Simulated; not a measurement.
# Ga2O3: what the settings do to the optical spectrum

Aim: to see which settings the spectrum of Ga2O3 depends on, and what each costs.

Calculated with an electronic-structure code; DFT, PBE, plane-wave PAW, default files, scalar-relativistic, independent-particle optical response without local fields.

### Step 1. Starting point

Symmetry: C2/m, No. 12, monoclinic system. Conventional cell: a = 12.214 Å, b = 3.037 Å, c = 5.798 Å, α = 90.00°, β = 103.83°, γ = 90.00°. Nearest to Ga lie 6 O at 1.94 to 2.07 Å. Ga has 4 O at 1.83 to 1.86 Å nearest. Nearest to O lie 3 Ga at 1.83 to 1.94 Å. O has 4 Ga at 1.86 to 2.07 Å nearest. Nearest to O lie 3 Ga at 1.83 to 1.94 Å. Farther neighbours and most contacts between anions are not listed.

### Step 2. Spectrum

The spectrum is a sum over vertical transitions between filled and empty bands at the fixed density, so many empty bands are needed.

input.yaml

```yaml
crystal:
  lattice:
    - [6.107, -1.51855, 0.0]
    - [6.107, 1.51855, 0.0]
    - [-1.3859888959, 0.0, 5.630008738]
  atoms:
    - { symbol: Ga, position: [0.34134, 0.34134, 0.68598] }
    - { symbol: Ga, position: [0.65866, 0.65866, 0.31402] }
    - { symbol: Ga, position: [0.9095, 0.9095, 0.2054] }
    - { symbol: Ga, position: [0.0905, 0.0905, 0.7946] }
    - { symbol: O, position: [0.5041, 0.5041, 0.7434] }
    - { symbol: O, position: [0.4959, 0.4959, 0.2566] }
    - { symbol: O, position: [0.8267, 0.8267, 0.4368] }
    - { symbol: O, position: [0.1733, 0.1733, 0.5632] }
    - { symbol: O, position: [0.8355, 0.8355, 0.8902] }
    - { symbol: O, position: [0.1645, 0.1645, 0.1098] }
kpoints:
  mp_grid: { grid: [8, 8, 4] }
scf:
  occupations: { method: fixed }
hamiltonian:
  xc: pbe
  pseudopotentials: { kind: paw }
output:
  optics:
    e_range: [0, 12]
    de: 0.05
    sigma: 0.1
    nscf_kmesh: { grid: [8, 8, 6] }
    bands: { spectra_wanted_up_to: 12 }
```

Run with:

```bash
dft run input.yaml --threads 4 --pin off --max-ram 8192MiB --backend cpu --events-out ev --progress --plain --runs-dir out
```

Numbers of over 12 decimals in the logs are rounded to 6 here.

What it wrote:

```text
[...]
Crystal: 10 atoms, lattice volume = 104.423 Å³
Basis set: ecut = 420 eV, 2037 PW (Γ), FFT grids on a1−a2, a2, a3
Bands: 54, of which v1, the nominal top of the filled ones, is band 44 counted from 1 (43 counted from 0)
[...]
Space group: C2/m (ITA 12), of the structure as read, at distance tolerance 4.7e-5 Å
k-points: 78 of 256
[...]
preconditioner: auto → Resta (q_TF=auto, 2.652 Å⁻¹)  ε∞=4.7  [insulator: Δε(μ)=2.437 eV  Ē_g=17.838 eV  n_scr=34 (ndim 8)  ℏωp=34.1 eV  f_vac=0.014  ε∞_Penn≈4.7]
[...]
SCF 1 converged in 11 iterations: F = -18539.972368 eV  dr2 = 5.28e-12
[...]
SCF converged after 11 iterations
Free energy (F): -18539.972368 eV
[...]
Fermi energy:    8.221538 eV
[...]
(head of the table of spectra)
# eps_inf(xx yy zz) = 4.086627 4.167835 4.162992
# eps_inf_bands = all
# eps_inf_summed_bands(xx yy zz) = 3.888958 3.967574 3.962587
# eps_inf_completed(xx yy zz) = 4.086627 4.167835 4.162992
# k_sum = mesh_cells
# eps2_relative_error = 0.0011
# eps_inf_relative_error = 0.0048
# f_sum_n_eff(xx yy zz) = 30.259198 30.346777 30.169424 of n_electrons = 88.000000
# f_sum_n_eff_momentum_only(xx yy zz) = 29.242563 29.240345 29.162401
# n_bands = 75
# n_bands_set_by = photon_energy
# valid_up_to_ev = 21.611336
# evaluated_top_ev = 43.900000
# all_electron_strengths = true
# band_completion = completed
# lanczos_steps = 7
# wanted_up_to_ev = 12.000000
# change_inside_cells = 0.0004 (estimated)
```

Elapsed: 2.9 min, on 4 threads of Arm Neoverse V1, shared host; peak memory 3.9 GiB.

Numbers from this step:

- electronic dielectric constant ε∞, mean over x, y and z (by symmetry where fewer were run): 4.139
- absorption onset, first axis (α over 10⁴ cm⁻¹, or the direct gap if that lies higher): 2.684 eV
- main peak of Im epsilon, first axis: 9.535 eV
- photocurrent from vertical transitions in a film 500 nm thick on a perfect mirror (two passes), AM1.5G, no front reflection, all carriers collected: 3.917 mA/cm²
- least direct gap on the mesh: 2.455 eV
- bands summed: 75
- spectra valid up to: 21.61 eV
- program's estimate of the k-sum error in Im epsilon: 0.11 %
- electrons in the f-sum: 30.26

The Im ε by photon energy; read off at these points:

```
photon energy (eV)   E ∥ x    E ∥ y   E ∥ z
             2.250  4.2e-5        0  3.2e-4
             2.500  0.0300   3.1e-4   0.222
             2.750   0.302  0.00451   0.588
             3.000   0.713   0.0381   0.734
             3.250   0.875    0.204   0.809
             3.500   0.960    0.571   0.854
             3.750    1.01    0.862   0.883
             4.000    1.09     1.04   0.970
             4.250    1.18     1.18    1.05
             4.500    1.24     1.28    1.16
             4.750    1.32     1.38    1.33
             5.000    1.37     1.48    1.40
             5.250    1.44     1.57    1.43
             5.500    1.56     1.67    1.52
             5.750    1.66     1.75    1.56
             6.000    1.72     1.93    1.68
             6.250    2.04     2.20    2.10
             6.500    2.25     2.18    2.33
             6.750    2.45     1.98    2.76
             7.000    2.77     2.20    3.42
             7.250    2.98     2.62    4.62
             7.350    2.98     2.66    5.17
             7.500    2.89     2.70    4.77
             7.750    2.77     3.05    3.82
             8.000    2.76     2.97    3.02
             8.250    3.18     3.08    2.85
             8.500    3.37     4.10    3.32
             8.750    3.66     4.65    3.10
             9.000    3.90     4.12    3.19
             9.250    3.76     4.96    3.99
             9.450    3.85     5.50    4.63
             9.500    3.89     5.40    4.53
             9.550    3.91     5.30    4.36
             9.750    3.53     5.04    3.65
            10.000    3.56     5.08    3.66
            10.250    3.60     5.83    3.48
            10.450    3.68     6.48    3.20
            10.500    3.59     6.38    3.16
            10.750    3.63     4.82    2.93
            11.000    3.30     3.70    2.85
            11.250    3.09     3.25    3.04
            11.500    2.92     3.28    2.74
            11.750    2.94     3.52    2.91
            12.000    3.01     3.74    2.86
```

The Im ε (E ∥ x) has its highest peak at 9.55 eV. 

### Step 3. Norm-conserving files

Another family of potentials for the same physics.

This step: DFT, PBE, plane waves, norm-conserving files, scalar-relativistic, independent-particle optical response without local fields.

Changes to input.yaml since step 2:

```diff
@@ -22,3 +22,3 @@
   xc: pbe
-  pseudopotentials: { kind: paw }
+  pseudopotentials: { kind: nc }
 output:
```

What it wrote:

```text
basis.fft_grid_basis auto: the FFT boxes are laid along the combinations [[1, -1, 0], [0, 1, 0], [0, 0, 1]] of the cell's own vectors, 3.037, 6.293 and 5.798 Å long. The dense box has 36×75×72 points. Along the cell's own vectors, as sized, it would have 75×75×72, 2.08 times as many. Of the 4 symmetry operations that the crystal satisfies within crystal.symmetry.tolerance (time reversal apart; of a slab, those that k [...]
Engine: dft, aarch64-unknown-linux-gnu
Pseudopotentials: kind: nc
Pseudopotential: Ga, nc, valence charge 13, recommended cutoff 1088.45545 eV (normal), Ga.nc.paw
Pseudopotential: O, nc, valence charge 6, recommended cutoff 1240 eV (normal), O.nc.paw
Functional definition: PBE
  parameter kappa = 0.804
  parameter beta = 0.066725
  exchange = pbe_x(kappa = kappa, mu = beta*pi^2/3)
  correlation = pbe_c(beta = beta)
Crystal: 10 atoms, lattice volume = 104.423 Å³
Basis set: ecut = 1240 eV, 10329 PW (Γ), FFT grids on a1−a2, a2, a3
Bands: 54, of which v1, the nominal top of the filled ones, is band 44 counted from 1 (43 counted from 0)
Symmetry: 4 space group operations
[... 1 set-up line left out ...]
k-points: 78 of 256
Non-local potential: Ga, projectors of the file, l = 0: 2, l = 1: 2, l = 2: 2
Non-local potential: O, projectors of the file, l = 0: 2, l = 1: 2, l = 2: 1
Initial density: superposition of atomic densities (chi_scale 0.1, normalization cell, long waves kept (reshape's long-wave potential 0.04 eV rms))
Initial wavefunctions: pseudopotential atomic-orbital guess
Functional: x = pbe(κ = 0.804, μ = 0.219515), c = pbe(β = 0.066725)
SCF iter   1: F=—  HF=-11113.988281 eV  |F-HF|=—  |Δ(HF+E_count)|=         —  Δρ=9.11e-2  dr2=4.85e0  ethr=3.10e-3  ⟨swp⟩=5.4  Hψ=14964  notcnv=0  defer=604
preconditioner: auto → Resta (q_TF=auto, 2.652 Å⁻¹)  ε∞=4.3  [insulator: Δε(μ)=2.664 eV  Ē_g=18.633 eV  n_scr=34 (ndim 8)  ℏωp=34.1 eV  f_vac=0.000  ε∞_Penn≈4.3]
SCF iter   2: F=—  HF=-11112.594795 eV  |F-HF|=—  |Δ(HF+E_count)|=    1.39e0  Δρ=4.04e-2  dr2=1.00e0  ethr=3.10e-3  ⟨swp⟩=2.6  Hψ=7895  notcnv=0  defer=618
SCF iter   3: F=—  HF=-11112.404219 eV  |F-HF|=—  |Δ(HF+E_count)|=   1.91e-1  Δρ=1.17e-2  dr2=1.30e-1  ethr=1.14e-3  ⟨swp⟩=2.1  Hψ=7024  notcnv=0  defer=622
SCF iter   4: F=—  HF=-11112.399097 eV  |F-HF|=—  |Δ(HF+E_count)|=   5.12e-3  Δρ=4.46e-3  dr2=1.36e-2  ethr=1.47e-4  ⟨swp⟩=2.0  Hψ=7444  notcnv=0  defer=624
SCF iter   5: F=—  HF=-11112.406174 eV  |F-HF|=—  |Δ(HF+E_count)|=   7.08e-3  Δρ=1.75e-3  dr2=2.09e-3  ethr=1.55e-5  ⟨swp⟩=2.1  Hψ=7500  notcnv=0  defer=624
SCF iter   6: F=—  HF=-11112.406287 eV  |F-HF|=—  |Δ(HF+E_count)|=   1.13e-4  Δρ=6.24e-4  dr2=2.14e-4  ethr=2.38e-6  ⟨swp⟩=2.0  Hψ=7489  notcnv=0  defer=624
SCF iter   7: F=—  HF=-11112.406605 eV  |F-HF|=—  |Δ(HF+E_count)|=   3.18e-4  Δρ=1.17e-4  dr2=9.00e-6  ethr=2.43e-7  ⟨swp⟩=2.0  Hψ=7647  notcnv=0  defer=623
SCF iter   8: F=—  HF=-11112.406976 eV  |F-HF|=—  |Δ(HF+E_count)|=   3.71e-4  Δρ=6.91e-5  dr2=3.73e-6  ethr=1.02e-8  ⟨swp⟩=2.0  Hψ=7459  notcnv=0  defer=313
SCF iter   9: F=—  HF=-11112.406976 eV  |F-HF|=—  |Δ(HF+E_count)|=   4.80e-7  Δρ=1.34e-5  dr2=1.16e-7  ethr=4.24e-9  ⟨swp⟩=2.1  Hψ=6484  notcnv=0  defer=314
SCF iter  10: F=-11112.406976 eV  HF=-11112.406976 eV  |F-HF|=9.68e-9  |Δ(HF+E_count)|=   1.18e-7  Δρ=3.15e-6  dr2=6.96e-9  ethr=1.14e-10  ⟨swp⟩=10.7  Hψ=15004  notcnv=0
SCF 1 converged in 10 iterations: F = -11112.406976 eV  dr2 = 6.96e-9
NSCF: frozen V_eff on 114 k-points
```

Run time: 6.1 min. Hardware: 4 threads; peak memory 5.3 GiB.

The run was cut off at the time limit after its SCF cycle had converged; no result of it is taken.

### Step 4. Outcome

| Item | Value |
| --- | --- |
| electronic dielectric constant ε∞, mean over x, y and z (by symmetry where fewer were run) (independent particles) | 4.14 |
| absorption onset, first axis (α over 10⁴ cm⁻¹, or the direct gap if that lies higher) | 2.68 eV |
| main peak of Im epsilon, first axis | 9.53 eV |
| photocurrent from vertical transitions in a film 500 nm thick on a perfect mirror (two passes), AM1.5G, no front reflection, all carriers collected | 3.92 mA/cm² |

In words: The absorption coefficient passes 10⁴ cm⁻¹ at 2.68 eV, inside the visible range. Excitons and phonon-assisted transitions are missing, and so are local fields; PBE gaps are as a rule too small, which pulls the onset down and ε∞ up. In the base run ε includes the program's bounded estimate of what the bands above those summed add. Besides steps told in other documents, this task had 2 steps that ran out of time; those not told in a step above aren't shown.

[Logs are printed without paths, hosts, clocks, repeated set-up lines and the standing remarks that a program may print on its own settings, such as how far it seeks lower states.]

[Hosts, paths, dates, database ids (printed as entryN), source tags and the programs' standing remarks are cut or masked in the printed files.]
